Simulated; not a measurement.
# Charge state 0 of H_O in Na2WO4 (Fd-3m)

How does the lattice of Na2WO4 (Fd-3m) respond to H_O at charge 0, and which states lie at the filling edge? The model is a cell of 56 host atoms with 1 O taken out and 1 H put in.

Main program and level: unnamed code; plane-wave PAW DFT, PBEsol; relaxation and single points of a defect supercell.

## Step 1: The starting structure

The cell holds 56 atoms: 16 Na, 8 W, 31 O and 1 H. Cell: a = 9.109 Å, b = 9.109 Å, c = 9.109 Å, α = 90.0°, β = 90.0°, γ = 90.0°. It derives from Na2WO4 (space group Fd-3m). Nearest the centre at fractional (0.387, 0.387, 0.387): H53 at 0.00 Å, W24 at 1.79 Å, Na9 at 2.39 Å, Na1 at 2.39 Å, Na5 at 2.39 Å, O42 at 2.92 Å, O47 at 2.92 Å, O52 at 2.92 Å.

Known beforehand: the electronic dielectric constant, 2.87, and the static one, 6.09, from a response run on this crystal (DFPT, PBEsol) at that run's own cell.

The cell's shortest repeat is 9.1 Å.

Spin is on, and the cell's moment is fixed at 1 μB.

## Step 2: Geometry, PBEsol

Random displacements of about 0.05 Å break the site symmetry at the start, so that the relaxation can reach a distorted minimum if there is one. Forces are taken at one point at (¼, ¼, ¼). The electron count is odd, so at least one spin is unpaired; this run locks the moment at 1 μB.

q0_M1.relax/input.yaml reads:

```yaml
crystal:
  lattice:
    - [9.1091061, 0.0, 0.0]
    - [0.0, 9.1091061, 0.0]
    - [0.0, 0.0, 9.1091061]
  atoms:
    - { symbol: Na, position: [0.125, 0.375, 0.375] }
    - { symbol: Na, position: [0.125, 0.875, 0.875] }
    - { symbol: Na, position: [0.625, 0.375, 0.875] }
    - { symbol: Na, position: [0.625, 0.875, 0.375] }
    - { symbol: Na, position: [0.375, 0.125, 0.375] }
    - { symbol: Na, position: [0.375, 0.625, 0.875] }
    - { symbol: Na, position: [0.875, 0.125, 0.875] }
    - { symbol: Na, position: [0.875, 0.625, 0.375] }
    - { symbol: Na, position: [0.375, 0.375, 0.125] }
    - { symbol: Na, position: [0.375, 0.875, 0.625] }
    - { symbol: Na, position: [0.875, 0.375, 0.625] }
    - { symbol: Na, position: [0.875, 0.875, 0.125] }
    - { symbol: Na, position: [0.125, 0.125, 0.125] }
    - { symbol: Na, position: [0.125, 0.625, 0.625] }
    - { symbol: Na, position: [0.625, 0.125, 0.625] }
    - { symbol: Na, position: [0.625, 0.625, 0.125] }
    - { symbol: W, position: [0.25, 0.25, 0.75] }
    - { symbol: W, position: [0.25, 0.75, 0.25] }
    - { symbol: W, position: [0.75, 0.25, 0.25] }
    - { symbol: W, position: [0.75, 0.75, 0.75] }
    - { symbol: W, position: [0.0, 0.0, 0.5] }
    - { symbol: W, position: [0.0, 0.5, 0.0] }
    - { symbol: W, position: [0.5, 0.0, 0.0] }
    - { symbol: W, position: [0.5, 0.5, 0.5] }
    - { symbol: O, position: [0.36328797, 0.13671203, 0.63671203] }
    - { symbol: O, position: [0.36328797, 0.63671203, 0.13671203] }
    - { symbol: O, position: [0.86328797, 0.13671203, 0.13671203] }
    - { symbol: O, position: [0.86328797, 0.63671203, 0.63671203] }
    - { symbol: O, position: [0.13671203, 0.36328797, 0.63671203] }
    - { symbol: O, position: [0.13671203, 0.86328797, 0.13671203] }
    - { symbol: O, position: [0.63671203, 0.36328797, 0.13671203] }
    - { symbol: O, position: [0.63671203, 0.86328797, 0.63671203] }
    - { symbol: O, position: [0.13671203, 0.13671203, 0.86328797] }
    - { symbol: O, position: [0.13671203, 0.63671203, 0.36328797] }
    - { symbol: O, position: [0.63671203, 0.13671203, 0.36328797] }
    - { symbol: O, position: [0.63671203, 0.63671203, 0.86328797] }
    - { symbol: O, position: [0.36328797, 0.36328797, 0.86328797] }
    - { symbol: O, position: [0.36328797, 0.86328797, 0.36328797] }
    - { symbol: O, position: [0.86328797, 0.36328797, 0.36328797] }
    - { symbol: O, position: [0.86328797, 0.86328797, 0.86328797] }
    - { symbol: O, position: [0.38671203, 0.11328797, 0.11328797] }
    - { symbol: O, position: [0.38671203, 0.61328797, 0.61328797] }
    - { symbol: O, position: [0.88671203, 0.11328797, 0.61328797] }
    - { symbol: O, position: [0.88671203, 0.61328797, 0.11328797] }
    - { symbol: O, position: [0.11328797, 0.38671203, 0.11328797] }
    - { symbol: O, position: [0.11328797, 0.88671203, 0.61328797] }
    - { symbol: O, position: [0.61328797, 0.38671203, 0.61328797] }
    - { symbol: O, position: [0.61328797, 0.88671203, 0.11328797] }
    - { symbol: O, position: [0.11328797, 0.11328797, 0.38671203] }
    - { symbol: O, position: [0.11328797, 0.61328797, 0.88671203] }
    - { symbol: O, position: [0.61328797, 0.11328797, 0.88671203] }
    - { symbol: O, position: [0.61328797, 0.61328797, 0.38671203] }
    - { symbol: H, position: [0.38671203, 0.38671203, 0.38671203] }
    - { symbol: O, position: [0.38671203, 0.88671203, 0.88671203] }
    - { symbol: O, position: [0.88671203, 0.38671203, 0.88671203] }
    - { symbol: O, position: [0.88671203, 0.88671203, 0.38671203] }
  host:
    repeats: [1, 1, 1]
    atoms:
      - { symbol: Na, position: [0.125, 0.375, 0.375] }
      - { symbol: Na, position: [0.125, 0.875, 0.875] }
      # ... 54 more atoms of the perfect host
basis:
  ecutwfc: 420
  xc_grid: 2
hamiltonian:
  xc: pbesol
kpoints:
  mp_grid: { grid: [1, 1, 1], shift: [0.25, 0.25, 0.25] }
magnetization:
  spin_polarized: true
  initial_magnetization: 1
  spin_locking: { lock_magnetization: hard }
scf:
  occupations: { method: fixed }
  max_iter: 60
output:
  forces: true
  charged_corrections:
    epsilon: 2.87
    static_epsilon: 6.09
    defect_position: [0.386712, 0.386712, 0.386712]
relax:
  f_tol: 0.02
  max_steps: 80
  random_displacement: { amplitude: 0.05, seed: 7065 }
checkpoint:
  write: "../q0_M1.relax.run"
  compress: false
  write_wavefunctions: true
  write_every: 100000
```

The run is started by

```
$ dft run input.yaml --threads 4 --pin off --max-ram 7536MiB --backend cpu --events-out ev --progress --plain --runs-dir out
```

Numbers of over 12 decimals in the logs are rounded to 6 here.

What it wrote:

```text
[... repeated set-up lines and file paths are left out, and long positions are rounded to six places ...]
Engine: dft, aarch64-unknown-linux-gnu
Pseudopotentials: kind: paw
Pseudopotential: Na, paw, valence charge 9, recommended cutoff 420 eV (normal), Na.paw
Pseudopotential: W, paw, valence charge 14, recommended cutoff 420 eV (normal), W.paw
Pseudopotential: O, paw, valence charge 6, recommended cutoff 420 eV (normal), O.paw
Pseudopotential: H, paw, valence charge 1, recommended cutoff 420 eV (normal), H.paw
Functional definition: PBEsol
  exchange = pbesol_x
  correlation = pbesol_c
Crystal: 56 atoms, lattice volume = 755.835 Å³
Basis set: ecut = 420 eV, 14771 PW (Γ), exchange–correlation on 128×128×128 points (8 copies of the dense FFT grid, shifted against one another)
Bands: 278, of which v1, the nominal top of the filled ones, is band 222 counted from 1 (221 counted from 0)
Symmetry: 1 space group operations
k-points: 1
Non-local potential: Na, projectors of the file, l = 0: 3, l = 1: 2, l = 2: 1
Non-local potential: W, projectors of the file, l = 0: 3, l = 1: 2, l = 2: 2, l = 3: 1
Non-local potential: O, projectors of the file, l = 0: 2, l = 1: 2, l = 2: 1
Non-local potential: H, projectors of the file, l = 0: 2, l = 1: 1
PAW form: soft (Blöchl's): semilocal exchange-correlation on the pseudo side does not see the compensation charge
PAW frozen core: Na, regenerated for the run's functional, and the local potential with it (the file was generated under x = pbe(κ = 0.804, μ = 0.219515), c = pbe(β = 0.066725))
PAW frozen core: W, regenerated for the run's functional, and the local potential with it (the file was generated under x = pbe(κ = 0.804, μ = 0.219515), c = pbe(β = 0.066725))
PAW frozen core: O, regenerated for the run's functional, and the local potential with it (the file was generated under x = pbe(κ = 0.804, μ = 0.219515), c = pbe(β = 0.066725))
PAW one-centre angular grid: Na, 110 points (default); XC on 64 Gauss nodes
PAW one-centre angular grid: W, 590 points (default); XC on 64 Gauss nodes
PAW one-centre angular grid: O, 110 points (default); XC on 64 Gauss nodes
PAW one-centre angular grid: H, 110 points (default); XC on 64 Gauss nodes
Initial density: superposition of atomic densities (chi_scale 0.1, normalization cell, long waves kept (reshape's long-wave potential 0.29 eV rms))
Starting moments: Σ|m| = 1 μB on 56 of 56 sites
Initial wavefunctions: pseudopotential atomic-orbital guess
Functional: x = pbesol(κ = 0.804, μ = 0.123457), c = pbesol(β = 0.046)
SCF iter   1: F=—  HF=-123155.009684 eV  |F-HF|=—  |Δ(HF+E_count)|=         —  Δρ=5.64e-2 (↑5.47e-2 ↓5.64e-2)  dr2=1.76e2  dr2_m=8.06e-2  M=1.000 μB ∫|m|=1.029 μB  β_m=0.30  ethr=3.10e-3  ⟨swp⟩=5.0  Hψ=1446  notcnv=0  defer=104
preconditioner: auto → Resta (q_TF=auto, 2.496 Å⁻¹)  ε∞=3.7  [insulator: Δε(μ)=0.535 eV  Ē_g=12.991 eV  n_scr=202 (ndim 8)  ℏωp=21.4 eV  f_vac=0.000  ε∞_Penn≈3.7]
spin=Collinear: Resta preconditioning applied to the charge; magnetization (m = ρ↑ − ρ↓) channel mixes plain (no charge-response kernel on spin).
SCF iter   2: F=—  HF=-123119.916086 eV  |F-HF|=—  |Δ(HF+E_count)|=    3.51e1  Δρ=3.17e-2 (↑3.09e-2 ↓3.17e-2)  dr2=4.85e1  dr2_m=1.54e-1  M=1.000 μB ∫|m|=1.051 μB  β_m=0.43  ethr=3.10e-3  ⟨swp⟩=3.0  Hψ=956  notcnv=0  defer=105
SCF iter   3: F=—  HF=-123106.020655 eV  |F-HF|=—  |Δ(HF+E_count)|=    1.39e1  Δρ=1.24e-2 (↑1.23e-2 ↓1.24e-2)  dr2=6.39e0  dr2_m=4.02e-2  M=1.000 μB ∫|m|=1.053 μB  β_m=0.55  ethr=3.10e-3  ⟨swp⟩=3.0  Hψ=1494  notcnv=0  defer=109
SCF iter   4: F=—  HF=-123103.922533 eV  |F-HF|=—  |Δ(HF+E_count)|=    2.10e0  Δρ=5.77e-3 (↑5.77e-3 ↓5.52e-3)  dr2=1.27e0  dr2_m=3.22e-3  M=1.000 μB ∫|m|=1.070 μB  β_m=0.62  ethr=1.44e-3  ⟨swp⟩=3.0  Hψ=716  notcnv=0  defer=105
SCF iter   5: F=—  HF=-123103.666603 eV  |F-HF|=—  |Δ(HF+E_count)|=   2.56e-1  Δρ=4.13e-3 (↑4.13e-3 ↓3.83e-3)  dr2=4.89e-1  dr2_m=3.14e-3  M=1.000 μB ∫|m|=1.079 μB  β_m=0.56  ethr=2.87e-4  ⟨swp⟩=3.0  Hψ=860  notcnv=0  defer=104
SCF iter   6: F=—  HF=-123103.591312 eV  |F-HF|=—  |Δ(HF+E_count)|=   7.53e-2  Δρ=1.07e-3 (↑1.07e-3 ↓1.04e-3)  dr2=2.36e-2  dr2_m=2.88e-4  M=1.000 μB ∫|m|=1.083 μB  β_m=0.71  ethr=1.10e-4  ⟨swp⟩=3.0  Hψ=704  notcnv=0  defer=108
SCF iter   7: F=—  HF=-123103.605294 eV  |F-HF|=—  |Δ(HF+E_count)|=   1.40e-2  Δρ=9.03e-4 (↑9.03e-4 ↓8.39e-4)  dr2=2.22e-2  dr2_m=1.82e-4  M=1.000 μB ∫|m|=1.086 μB  β_m=0.58  ethr=5.32e-6  ⟨swp⟩=3.0  Hψ=960  notcnv=0  defer=109
SCF iter   8: F=—  HF=-123103.603130 eV  |F-HF|=—  |Δ(HF+E_count)|=   2.16e-3  Δρ=1.18e-4 (↑1.18e-4 ↓1.17e-4)  dr2=2.99e-4  dr2_m=1.13e-6  M=1.000 μB ∫|m|=1.085 μB  β_m=0.71  ethr=5.01e-6  ⟨swp⟩=2.5  Hψ=769  notcnv=0  defer=109
SCF iter   9: F=—  HF=-123103.605219 eV  |F-HF|=—  |Δ(HF+E_count)|=   2.09e-3  Δρ=6.38e-5 (↑6.38e-5 ↓6.22e-5)  dr2=1.17e-4  dr2_m=2.40e-7  M=1.000 μB ∫|m|=1.085 μB  β_m=0.69  ethr=6.74e-8  ⟨swp⟩=2.0  Hψ=795  notcnv=0  defer=105
SCF iter  10: F=—  HF=-123103.605239 eV  |F-HF|=—  |Δ(HF+E_count)|=   1.93e-5  Δρ=3.94e-5 (↑3.94e-5 ↓3.66e-5)  dr2=3.77e-5  dr2_m=3.18e-7  M=1.000 μB ∫|m|=1.085 μB  β_m=0.62  ethr=2.64e-8  ⟨swp⟩=2.0  Hψ=696  notcnv=0  defer=105
SCF iter  11: F=-123103.605241 eV  HF=-123103.605241 eV  |F-HF|=4.26e-7  |Δ(HF+E_count)|=   2.01e-6  Δρ=1.11e-5 (↑1.11e-5 ↓9.77e-6)  dr2=2.63e-6  dr2_m=5.45e-8  M=1.000 μB ∫|m|=1.085 μB  ethr=2.26e-9  ⟨swp⟩=2.0  Hψ=1432  notcnv=0
SCF 1 converged in 11 iterations: F = -123103.605241 eV  dr2 = 2.63e-6
  greatest PAW one-centre occupation: 1.000 electrons in one spin orbital (limit 2), on the W atom at site 19 (counted from 0), in its partial waves of l = 0
relax step   1: F+E_penalty+E_count = -123103.60524114 eV  Δ(F+E_penalty+E_count) = +0.000e0 eV  max|allowed force component| = 5.415e0 eV/Å  Δτ_max = 0.0000 Å  (11 SCF iters, dr2 threshold 1.00e-5 eV, accepted)
[... the SCF cycles and remarks between the steps are left out from here to the last step ...]
relax step   2: F+E_penalty+E_count = -123104.89986728 eV  Δ(F+E_penalty+E_count) = -1.295e0 eV  max|allowed force component| = 7.129e-1 eV/Å  Δτ_max = 0.1904 Å  (7 SCF iters, dr2 threshold 1.00e-4 eV, accepted)
relax step   3: F+E_penalty+E_count = -123105.05895443 eV  Δ(F+E_penalty+E_count) = -1.591e-1 eV  max|allowed force component| = 2.584e-1 eV/Å  Δτ_max = 0.0884 Å  (7 SCF iters, dr2 threshold 3.18e-5 eV, accepted)
relax step   4: F+E_penalty+E_count = -123105.10042289 eV  Δ(F+E_penalty+E_count) = -4.147e-2 eV  max|allowed force component| = 1.606e-1 eV/Å  Δτ_max = 0.1309 Å  (8 SCF iters, dr2 threshold 4.17e-6 eV, accepted)
relax step   5: F+E_penalty+E_count = -123105.10898828 eV  Δ(F+E_penalty+E_count) = -8.565e-3 eV  max|allowed force component| = 6.665e-2 eV/Å  Δτ_max = 0.0316 Å  (7 SCF iters, dr2 threshold 3.39e-6 eV, accepted)
relax step   6: F+E_penalty+E_count = -123105.11004976 eV  Δ(F+E_penalty+E_count) = -1.061e-3 eV  max|allowed force component| = 1.654e-2 eV/Å  Δτ_max = 0.0099 Å  (6 SCF iters, dr2 threshold 7.65e-7 eV, accepted)
iter 1 solved again at ethr=1.43e-10 eV; its pass at ethr=3.10e-3 eV (dr2=6.35e-7 eV) is discarded
SCF iter   1: F=—  HF=-123105.110050 eV  |F-HF|=—  |Δ(HF+E_count)|=         —  Δρ=4.77e-6 (↑4.75e-6 ↓4.77e-6)  dr2=6.35e-7  dr2_m=1.57e-9  M=1.000 μB ∫|m|=1.090 μB  β_m=0.30  ethr=1.43e-10  ⟨swp⟩=1.0  Hψ=1343  notcnv=0  defer=98
iter 2 did not close the SCF: its close was put off for a magnetic moment that had not settled (scf_convergence_deferred on its scf_iter line)
SCF iter   2: F=-123105.110050 eV  HF=-123105.110050 eV  |F-HF|=3.87e-8  |Δ(HF+E_count)|=   7.11e-8  Δρ=1.67e-6 (↑1.67e-6 ↓1.61e-6)  dr2=6.89e-8  dr2_m=6.89e-10  M=1.000 μB ∫|m|=1.090 μB  β_m=0.34  ethr=2.26e-11  ⟨swp⟩=2.0  Hψ=1463  notcnv=0
SCF iter   3: F=-123105.110050 eV  HF=-123105.110050 eV  |F-HF|=2.51e-8  |Δ(HF+E_count)|=   2.26e-8  Δρ=1.09e-6 (↑1.09e-6 ↓1.05e-6)  dr2=3.48e-8  dr2_m=3.38e-10  M=1.000 μB ∫|m|=1.090 μB  ethr=1.56e-11  ⟨swp⟩=2.0  Hψ=1287  notcnv=0
SCF 7 converged in 3 iterations: F = -123105.110050 eV  dr2 = 3.48e-8
relax step   7: F+E_penalty+E_count = -123105.11005017 eV  Δ(F+E_penalty+E_count) = -4.094e-7 eV  max|allowed force component| = 1.649e-2 eV/Å  Δτ_max = 0.0000 Å  (3 SCF iters, accepted)
NSCF: frozen V_eff on 1 k-points
the band table was solved once a step of the walk had ended and its energy, with any forces and stress, was formed, with the checks that follow a solve (2236 applications of the Hamiltonian). They found nothing against the state; [...]
SCF converged after 3 iterations
Magnetization: 1.0000 μB (222.0000 up, 221.0000 down)
Absolute magnetization: 1.0929 μB (∫|ρ↑−ρ↓|, with the PAW one-centre terms)
Spin contamination: 0.0027 ħ² per cell (⟨S²⟩ above its minimum at these occupations)
Per-site moments (μB) at R_I (Å): [(-7.395549677910188e-6, 0.956119), (1.2551756932488645e-5, 0.978311), (1.6392904008871685e-5, 0.964117), [... 53 left out ...]
Free energy (F): -123105.110050 eV
Harris-Foulkes:  -123105.110050 eV  (|F-HF|=2.51e-8)
Internal energy: -123105.110050 eV  (E = F + TS)
E sigma→0 (E₀):  -123105.110050 eV
Fermi energy:    8.287537 (↑ 8.287537, ↓ 4.579800) eV
--- Per-component energies (eV) ---
  E_band       = -5815.024840
  E_kinetic    = 10933.444621
  E_local      = -40218.716298  (includes V_loc(G=0)·N_el)
  E_nonlocal   = 3375.856607
  E_hartree    = 14208.725634
  E_xc         = -4986.109181
  E_vxc        = -5587.643839  (∫ρ·V_xc dr)
  E_paw        = -76259.745993  (= ΣΔE_a)
  E_vpaw       = -2735.492352  (= ΣTr[D̂ρ^β])
  E_aug_tail   = 0.075469  (compensation charges beyond the density's cutoff)
  E_ewald      = -30162.384271
  E_core_change = 3.743363  (= ΣΔE_core)
  E_smearing   = -0.000000  (= −TS)
  E_closure    = -0.000000  (closes the sum)
  Σ components = -123105.110050   (vs F -123105.110050, Δ=0.00e0)
--- Forces (eV/Å), atoms counted from 1 ---
  atom   1  Na     0.00017302    -0.00550259    -0.00245682
  atom   2  Na     0.00008826    -0.00026430     0.00084351
  [... 2 atoms left out ...]
  atom   5  Na    -0.00436218     0.00074101    -0.00092559
  [... 3 atoms left out ...]
  atom   9  Na     0.00187735    -0.00104632    -0.00024725
  [... 14 atoms left out ...]
  atom  24  W      0.00366879     0.00255102     0.00205029
  atom  25  O      0.00640962    -0.00908027    -0.00481980
  atom  26  O      0.00088960    -0.00003854    -0.00544247
  [... 15 atoms left out ...]
  atom  42  O     -0.00258153     0.00370414     0.00321131
  [... 4 atoms left out ...]
  atom  47  O      0.00298211    -0.00504321     0.00775135
  [... 4 atoms left out ...]
  atom  52  O      0.00408899     0.00966787     0.00063661
  atom  53  H     -0.00382081    -0.00295870    -0.00445049
  [... 3 atoms left out ...]
  max |Σ_I F_I| component: 5.89e-5 eV/Å
--- Band table (eV) ---
  k-point 0 ↑: bands = ["-68.5945", "-68.5942", "-68.5897", "-68.5885", [... 270 left out ...] "14.3273", "14.4552", "14.4658", "14.6345"]
  k-point 0 ↓: bands = ["-68.5945", "-68.5940", "-68.5895", "-68.5866", [... 270 left out ...] "14.3493", "14.4711", "14.4920", "14.6593"]
--- Relaxed structure (7 steps of the walk, 7 accepted, 0 SCFs on fresh bases) ---
  F+E_penalty+E_count = -123105.11005017 eV   max|allowed force component| = 1.649e-2 eV/Å
  atoms:
    - { symbol: Na, position: [0.114245, 0.373634, 0.373113] }
    - { symbol: Na, position: [0.125352, 0.875265, 0.874791] }
    [... 2 atoms left out ...]
    - { symbol: Na, position: [0.374357, 0.112942, 0.373201] }
    [... 3 atoms left out ...]
    - { symbol: Na, position: [0.374583, 0.373929, 0.110818] }
    [... 14 atoms left out ...]
    - { symbol: W, position: [0.504472, 0.504855, 0.522291] }
    - { symbol: O, position: [0.364356, 0.135013, 0.630034] }
    - { symbol: O, position: [0.361773, 0.632555, 0.135685] }
    [... 15 atoms left out ...]
    - { symbol: O, position: [0.384236, 0.622406, 0.621858] }
    [... 4 atoms left out ...]
    - { symbol: O, position: [0.624266, 0.385207, 0.620981] }
    [... 4 atoms left out ...]
    - { symbol: O, position: [0.612433, 0.609246, 0.386756] }
    - { symbol: H, position: [0.412285, 0.419105, 0.376512] }
    [... 3 atoms left out ...]
```

Wall time 2.4 min (4 threads of Arm Neoverse V1, shared host); peak memory 2.4 GiB; 9.5 min of CPU time.

Step by step:

```csv
step,energy less that of the first step (eV),largest force component (eV/Å)
1,0.0000,5.4153
2,-1.2946,0.7129
3,-1.4537,0.2584
4,-1.4952,0.1606
5,-1.5037,0.0667
6,-1.5048,0.0165
7,-1.5048,0.0165
```

The atoms that moved most (Å, from the sites as typed, ahead of the random displacement, the mean shift of all atoms taken out):

```csv
atom,dx,dy,dz,length
H53,0.227,0.295,-0.099,0.385
W24,0.035,0.044,0.197,0.205
Na9,-0.010,-0.010,-0.135,0.136
O47,0.094,-0.014,0.064,0.115
O42,-0.029,0.083,0.072,0.114
Na5,-0.012,-0.110,-0.022,0.113
Na1,-0.104,-0.013,-0.023,0.107
W17,0.027,0.025,-0.082,0.090
```

The largest force component ends at 0.0165 eV/Å, within the tolerance of 0.02 eV/Å. The energy fell by 1.50 eV, counted from the randomly displaced start.

Neighbours of H53 at the end:

```csv
atom,distance (Å)
W24,1.755
Na9,2.479
O52,2.516
Na1,2.746
Na5,2.810
O42,2.914
O47,2.964
O26,2.967
O31,3.024
```

[end of part 1 of 2]

[Logs are printed without paths, hosts, clocks, repeated set-up lines and the standing remarks that a program may print on its own settings, such as how far it seeks lower states.]

[Hosts, paths, dates, database ids (printed as entryN), source tags and the programs' standing remarks are cut or masked in the printed files.]

[A defect's name tells the site on which it was built; relaxed atoms can leave that site.]

[For some hosts the program warned that the k-mesh of the response run may be too coarse for force constants and the static dielectric constant; such warnings are not shown here.]
